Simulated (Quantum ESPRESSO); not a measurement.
## SiC (Moissanite 3C): electronic free energy of the static lattice less the lowest against volume, fitted and tested on a withheld row

System: SiC (Moissanite 3C), 1 Si and 1 C in the cell, space group F-43m. From the study “SiC (Moissanite 3C): a worked LO-TO splitting”.

Method: DFT LDA, scalar-relativistic, plane waves, JTH PAW pseudopotentials (Quantum ESPRESSO 7.5). Settings shared by all rows: cutoff 60 Ry, 12×12×12 k-mesh, fixed occupations, SCF threshold 1.00e-12 Ry.

Each row is one run; the cell is scaled evenly and the fractional positions agree within 0.0002.

The table, with one value held back (times on 4 MPI ranks of AMD EPYC 7B13 (Zen 3), shared host):

```csv
volume (Å³/atom),electronic free energy of the static lattice less the lowest (meV/atom),time
9.519,28.87,3.9 s
9.8228,?,3.8 s
10.127,0.00,4.2 s
10.43,6.21,4.3 s
10.734,23.73,4.2 s
```

What electronic free energy of the static lattice less the lowest should the row at volume = 9.8228 Å³/atom hold? Fit a suitable law to the other rows.

**Law.** Energy against volume follows the Birch–Murnaghan form, which is a polynomial in the Eulerian strain: second order (which fixes B′ at 4), a parabola in t = (V/10.127)^(−2/3) − 1. In symbols, E = c0 + c1 t + c2 t², with electronic free energy of the static lattice less the lowest in meV/atom.

**Fit.** Least squares on 4 rows gives c0 = -0.0071364, c1 = -2.3732 and c2 = 16318.1.

```csv
volume (Å³/atom),t,computed,fit,computed − fit
9.519,0.042141,28.87,28.871,-0.001
10.127,0,0.00,-0.007,0.007
10.43,-0.019462,6.21,6.220,-0.010
10.734,-0.038064,23.73,23.726,0.004
```

The slope vanishes at t = 7.27e-5, so the minimum lies at V = 10.127 × (1 + t)^(−3/2) = 10.13 Å³/atom. There B = V d²E/dV² = (4/9)(1 + t)² (d²E/dt²) / V = 230 GPa.

**Prediction.** At volume = 9.8228 Å³/atom, t = 0.020541, so the law predicts 6.829 meV/atom. The computed value is 6.87 meV/atom, 0.041 above the prediction. The row lies between fitted rows, so this is an interpolation.

[Host names and launcher messages were left out of these logs when they were recorded.]

[Logs are printed without paths, hosts, clocks, repeated set-up lines and the standing remarks that a program may print on its own settings, such as how far it seeks lower states.]

[Hosts, paths, dates, database ids (printed as entryN), source tags and the programs' standing remarks are cut or masked in the printed files.]
